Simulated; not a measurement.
## Where Be_K puts its levels in the gap of KCl (Fm-3m)

Aim: at which Fermi levels does Be_K in KCl (Fm-3m) change its charge? The model is a cell of 54 host atoms with 1 K taken out and 1 Be put in.

Main program and level: unnamed code; place-levels on HSE06 runs: charge-transition levels and formation energies with image-charge correction and potential alignment at the atomic sites.

In doubt: a hybrid run on one k-point (in some of the runs), which bears on gaps, levels and energies.

**1. The structure**

The cell holds 54 atoms: 26 K, 27 Cl and 1 Be. Cell: a = 13.243 Å, b = 13.243 Å, c = 13.243 Å, α = 60.0°, β = 60.0°, γ = 60.0°. It derives from KCl (space group Fm-3m). Nearest the centre at fractional (0.667, 0.667, 0.333): Be51 at 0.00 Å, Cl28 at 3.12 Å, Cl44 at 3.12 Å, Cl32 at 3.12 Å, Cl34 at 3.12 Å, Cl46 at 3.12 Å, Cl50 at 3.12 Å, K13 at 4.41 Å.

Coordinates:

```xyz
54
Lattice="0.0000 9.3644 9.3644 9.3644 0.0000 9.3644 9.3644 9.3644 0.0000" Properties=species:S:1:pos:R:3 pbc="T T T"
K     0.0000    0.0000    0.0000
Cl    3.1215    3.1215    3.1215
K     3.1215    3.1215    0.0000
Cl    6.2430    6.2430    3.1215
K     6.2430    6.2430    0.0000
Cl    9.3644    9.3644    3.1215
K     3.1215    0.0000    3.1215
Cl    6.2430    3.1215    6.2430
K     6.2430    3.1215    3.1215
Cl    9.3644    6.2430    6.2430
K     9.3644    6.2430    3.1215
Cl   12.4859    9.3644    6.2430
K     6.2430    0.0000    6.2430
Cl    9.3644    3.1215    9.3644
K     9.3644    3.1215    6.2430
Cl   12.4859    6.2430    9.3644
K    12.4859    6.2430    6.2430
Cl   15.6074    9.3644    9.3644
K     0.0000    3.1215    3.1215
Cl    3.1215    6.2430    6.2430
K     3.1215    6.2430    3.1215
Cl    6.2430    9.3644    6.2430
K     6.2430    9.3644    3.1215
Cl    9.3644   12.4859    6.2430
K     3.1215    3.1215    6.2430
Cl    6.2430    6.2430    9.3644
K     6.2430    6.2430    6.2430
Cl    9.3644    9.3644    9.3644
K     9.3644    9.3644    6.2430
Cl   12.4859   12.4859    9.3644
K     6.2430    3.1215    9.3644
Cl    9.3644    6.2430   12.4859
K     9.3644    6.2430    9.3644
Cl   12.4859    9.3644   12.4859
K    12.4859    9.3644    9.3644
Cl   15.6074   12.4859   12.4859
K     0.0000    6.2430    6.2430
Cl    3.1215    9.3644    9.3644
K     3.1215    9.3644    6.2430
Cl    6.2430   12.4859    9.3644
K     6.2430   12.4859    6.2430
Cl    9.3644   15.6074    9.3644
K     3.1215    6.2430    9.3644
Cl    6.2430    9.3644   12.4859
K     6.2430    9.3644    9.3644
Cl    9.3644   12.4859   12.4859
K     9.3644   12.4859    9.3644
Cl   12.4859   15.6074   12.4859
K     6.2430    6.2430   12.4859
Cl    9.3644    9.3644   15.6074
Be    9.3644    9.3644   12.4859
Cl   12.4859   12.4859   15.6074
K    12.4859   12.4859   12.4859
Cl   15.6074   15.6074   15.6074
```

Screening for the image-charge correction: ε∞ = 2.38, ε0 = 5.25, from a response run on this crystal (DFPT, PBEsol) at that run's own cell.

The cell's shortest repeat is 13.2 Å.

**2. What was run first**

A transition level is the Fermi level at which two charge states cost the same, so each charge needs its own total energy, at its own relaxed structure.

Each atom starts 0.05 Å or so off its site in a random direction: a symmetric start keeps its symmetry, and would miss off-centre moves and Jahn–Teller distortions. Forces are taken at one point at (¼, ¼, ¼). The cell holds 1 electron fewer than the neutral one, with a uniform background that keeps it neutral on the whole.

One of the inputs; charge, spin and start change from state to state.

File qp1.relax/input.yaml:

```yaml
crystal:
  lattice:
    - [0.0, 3.12148172, 3.12148172]
    - [3.12148172, 0.0, 3.12148172]
    - [3.12148172, 3.12148172, 0.0]
  atoms:
    - { symbol: K, position: [0.0, 0.0, 0.0] }
    - { symbol: Cl, position: [0.5, 0.5, 0.5] }
  supercell: [3, 3, 3]
  defects: [{ substitution: { at: 50, symbol: Be } }]
total_charge: 1
basis:
  ecutwfc: 420
  xc_grid: 2
hamiltonian:
  xc: pbesol
kpoints:
  mp_grid: { grid: [1, 1, 1], shift: [0.25, 0.25, 0.25] }
scf:
  occupations: { method: fixed }
  max_iter: 100
output:
  forces: true
  charged_corrections:
    epsilon: 2.38
    static_epsilon: 5.25
    defect_position: [0.666667, 0.666667, 0.333333]
relax:
  f_tol: 0.02
  max_steps: 60
  random_displacement: { amplitude: 0.05, seed: 7317 }
checkpoint:
  write: "../qp1.relax.run"
  compress: false
  write_wavefunctions: true
  write_every: 100000
```

Run with:

```console
> dft run input.yaml --threads 8 --pin off --max-ram 17899MiB --backend cpu --events-out ev --progress --plain --runs-dir out
```

Exact exchange opens the gap and lessens the self-interaction that spreads bound carriers; this run is a single point that starts from the saved hybrid relaxation.

The run of this state that the levels use, under HSE06:

File qp1.hybq/input.yaml:

```yaml
crystal:
  checkpoint: "../qp1.hrelax.run"
  host: checkpoint
total_charge: 1
basis:
  ecutwfc: 420
  xc_grid: 2
hamiltonian:
  xc: hse06
kpoints:
  mp_grid: { grid: [1, 1, 1], shift: [0.25, 0.25, 0.25] }
scf:
  occupations: { method: fixed }
  max_iter: 100
output:
  forces: true
  charged_corrections:
    epsilon: 2.38
    static_epsilon: 5.25
    defect_position: [0.666667, 0.666667, 0.333333]
  eigenvalues: true
  eigenstates: { localisation: true }
  populations: true
checkpoint:
  read: "../qp1.hrelax.run"
  write: "../qp1.hybq.run"
  compress: false
  write_wavefunctions: false
  write_every: 100000
```

Relaxations under PBEsol at one point at (¼, ¼, ¼); times on 8 threads of Arm Neoverse V2, shared host:

| charge | moment (μB) | occupations | outcome | steps | largest displacement against the far atoms (Å) | time |
| --- | --- | --- | --- | --- | --- | --- |
| 0 | 1 | fixed | converged | 13 | 0.95 | 3.2 min |
| +1 | 0 | fixed | converged | 13 | 1.32 | 82 s |

Relaxations under HSE06 at the zone centre alone; times on 8 threads of Arm Neoverse V2, shared host:

| charge | moment (μB) | occupations | outcome | steps | largest displacement against the far atoms (Å) | time |
| --- | --- | --- | --- | --- | --- | --- |
| 0 | 1 | fixed | converged | 4 | 0.90 | 7.5 min |
| +1 | 0 | fixed | converged | 2 | 1.32 | 1.7 min |

Single points under HSE06 at one point at (¼, ¼, ¼); times on 8 threads of Arm Neoverse V2, shared host:

| charge | moment (μB) | occupations | outcome | time |
| --- | --- | --- | --- | --- |
| 0 | 1 | fixed | converged | 6.8 min |
| +1 | 0 | fixed | converged | 3.1 min |

Distances (Å) from Be51 to the nearest atoms after relaxation with HSE06:

| charge | moment (μB) | 1. | 2. | 3. | 4. | 5. | 6. |
| --- | --- | --- | --- | --- | --- | --- | --- |
| 0 | 1 | Cl 2.12 | Cl 2.12 | Cl 2.12 | K 3.84 | K 3.84 | K 3.84 |
| +1 | 0 | Cl 2.03 | Cl 2.03 | Cl 2.09 | Cl 2.09 | K 3.72 | K 4.00 |

**3. Placing the levels, HSE06**

A charged cell interacts with its images and the background, and its potential has another zero than the host's. place-levels removes the first by a point-charge model, screened by the static dielectric constant since the ions have relaxed around the charge, and the second by comparing potentials at atoms far from the defect.

The host is a run of the defect-free crystal in the same cutoffs, grids and k-points, so that basis and sampling errors cancel in part in the differences. The host is run in a cell of 2 atoms on a matching mesh. Its band edges are searched through the zone by a band path, so the gap is smaller than, or equal to, that on the mesh. Chemical potentials are energies per atom of K (bcc) and Be (hcp), run with the same functional and cutoff.

File levels.hybq.yaml:

```yaml
host:
  run: host.hybq.run
states: [q0_M1.hybq.run, qp1.hybq.run]
geometry_from:
  q0_M1.hybq.run: q0_M1.hrelax.run
  qp1.hybq.run: qp1.hrelax.run
chemical_potentials:
  K:
    energy: -1538.634953
    dataset: <sha256 of the dataset>
  Be:
    energy: -92.850767
    dataset: <sha256 of the dataset>
```

Run with:

```console
> dft place-levels levels.hybq.yaml -- --threads 8 --pin off --max-ram 17899MiB
```

Numbers of over 12 decimals in the logs are rounded to 6 here.

Output:

```text
(+1/0) 5.855 eV above the valence edge, 0.734 eV under the conduction edge
formation energy of charge +1: -1.107 eV with the Fermi level at the valence edge
formation energy of charge 0: +4.748 eV with the Fermi level at the valence edge
  edges by hse06, gap 6.589 eV; the host is sampled to repeats of 13.24 Å
  the defect's cells are sampled to repeats of 13.24 Å, like sampling
  charge +1: -69373.1392 eV with its correction of +0.195 eV, at epsilon 5.25, aligned at sites: -0.1408 eV, mean over 21 atomic sites at or beyond 6.62 Å from the defect at [0.6667, 0.6667, 0.3333], with -0.000000 for the charge's moments and without [...]
  charge 0: +0.000 eV for its dipole among its images, +0.156 omitted
  of the host: (host) hybrid's levels can ripple along a path where its exchange mesh is coarse, and an extremum then takes the crest, of which none of its warnings tells: converge the edges in the exchange mesh (kpoints.mp_grid)
  of states[1] (qp1.hybq.run): how wide its charge is, is not read beside other atoms or cores, and a band state would take no correction. [...]
  of states[0] (q0_M1.hybq.run): its alignment with the host at atomic sites is doubtful: the cell is too small to show whether the defect's potential has decayed: take a larger one; [...]
```

The job ended after 0.12 s (8 threads of Arm Neoverse V2, shared host).

Levels between the charges placed, in eV above the valence top:

|  | gap (eV) | (+1/0) |
| --- | --- | --- |
| HSE06 | 6.59 | 5.86 |

Corrections by state:

| charge | moment (μB) | image terms and alignment (eV) | band filling (eV) | ε used | over the lowest of its charge, as the program ranks them, band filling apart (eV) |
| --- | --- | --- | --- | --- | --- |
| +1 | 0.0 | 0.195 | - | 5.25 | 0.000 |
| 0 | 1.0 | 0.000 | - | - | 0.000 |

From the program's caveats on the states, each cut to its opening words:

- charge +1: how wide its charge is, is not read beside other atoms or cores, and a band state would take no correction
- charge +1, 0 (1 μB): its alignment with the host at atomic sites is doubtful: the cell is too small to show whether the defect's potential has decayed: take a larger one
- charge +1: the far atoms show a dipole or second moment of the defect's charge, for which the correction takes or leaves out 0.062 eV: further moments aren't read, and [...]
- charge 0 (1 μB): the far atoms show a dipole or second moment of the defect's charge, for which the correction takes or leaves out 0.156 eV: further moments aren't read, and [...]
- charge 0 (1 μB): flagged: stability check not made

The host's formation energy from the elements is -2.092 eV per atom; it sets how far the chemical potentials can move.

Limit set by the element alone; other compounds of these elements are not counted. Chemical potentials from the elements' reference states: Cl 0.00 eV, K -4.18 eV, Be 0.00 eV. Formation energies (Cl-rich), with the Fermi level at the valence top and at the conduction bottom (gap 6.59 eV):

| charge | at valence top (eV) | at conduction bottom (eV) | correction included (eV) |
| --- | --- | --- | --- |
| +1 | -5.29 | 1.30 | 0.19 |
| 0 | 0.56 | 0.56 | 0.00 |

(Fermi level (eV), lowest formation energy (eV)): (0.00, -5.29), (0.60, -4.69), (1.20, -4.09), (1.80, -3.50), (2.39, -2.90), (2.99, -2.30), (3.60, -1.69), (4.20, -1.10), (4.79, -0.50), (5.39, 0.10), (5.99, 0.56), (6.59, 0.56)

Limit set by the element alone; other compounds of these elements are not counted. Chemical potentials from the elements' reference states: K 0.00 eV, Cl -4.18 eV, Be 0.00 eV. Formation energy by charge state (K-rich; gap 6.59 eV):

| charge | at valence top (eV) | at conduction bottom (eV) | correction included (eV) |
| --- | --- | --- | --- |
| +1 | -1.11 | 5.48 | 0.19 |
| 0 | 4.75 | 4.75 | 0.00 |

Fermi level (eV), lowest formation energy (eV) and a bar from the least value:
```
     0.00      -1.11 
     0.60      -0.51 ###
     1.20       0.09 ######
     1.80       0.69 #########
     2.39       1.29 ############
     2.99       1.89 ###############
     3.60       2.49 ##################
     4.20       3.09 #####################
     4.79       3.69 #########################
     5.39       4.29 ############################
     5.99       4.75 ##############################
     6.59       4.75 ##############################
```

**4. Results**

```json
{
  "gap of the host": "6.59 eV (HSE06)",
  "level (plus 1/0)": "5.86 eV above the valence top",
  "lowest of the charges placed, just above the valence top (0.02 eV)": "+1",
  "lowest of the charges placed, just below the conduction bottom (0.02 eV)": "0",
  "lowest formation energy at mid-gap of the charges run, Cl-rich": "-2.00 eV",
  "lowest formation energy at mid-gap of the charges run, K-rich": "2.19 eV"
}
```

**Reading.** Of the charges placed (0 and +1), the lowest changes at 5.86 eV (+1/0) above the valence top, in a gap of 6.59 eV. Charges above +1 and below 0 were not placed, so these runs say nothing of levels that involve them. States placed: +1 at 0 μB; 0 at 1 μB. Other spin states or structures, where not listed, weren't placed. At charge 0 and +1 the atom put in ends up to 1.0 Å from its starting place, so the name tells the start alone and the levels can join different sites. Be is taken at its element; compounds, which aren't counted here, bound the chemical potentials and would shift these formation energies. The program doubts the alignment of potentials for at least one state, a sign that the cell is small. What this leaves open: one k-point off the zone centre stands for the whole zone; where a gas molecule sets a chemical potential or the host's formation energy, its binding is uncorrected.

[Logs are printed without paths, hosts, clocks, repeated set-up lines and the standing remarks that a program may print on its own settings, such as how far it seeks lower states.]

[Hosts, paths, dates, database ids (printed as entryN), source tags and the programs' standing remarks are cut or masked in the printed files.]

[Where a table of states has a column of steps, it counts the stored structures, which are thinned; the runs took as many ionic steps or more.]

[A defect's name tells the site on which it was built; relaxed atoms can leave that site.]

[For some hosts the program warned that the k-mesh of the response run may be too coarse for force constants and the static dielectric constant; such warnings are not shown here.]
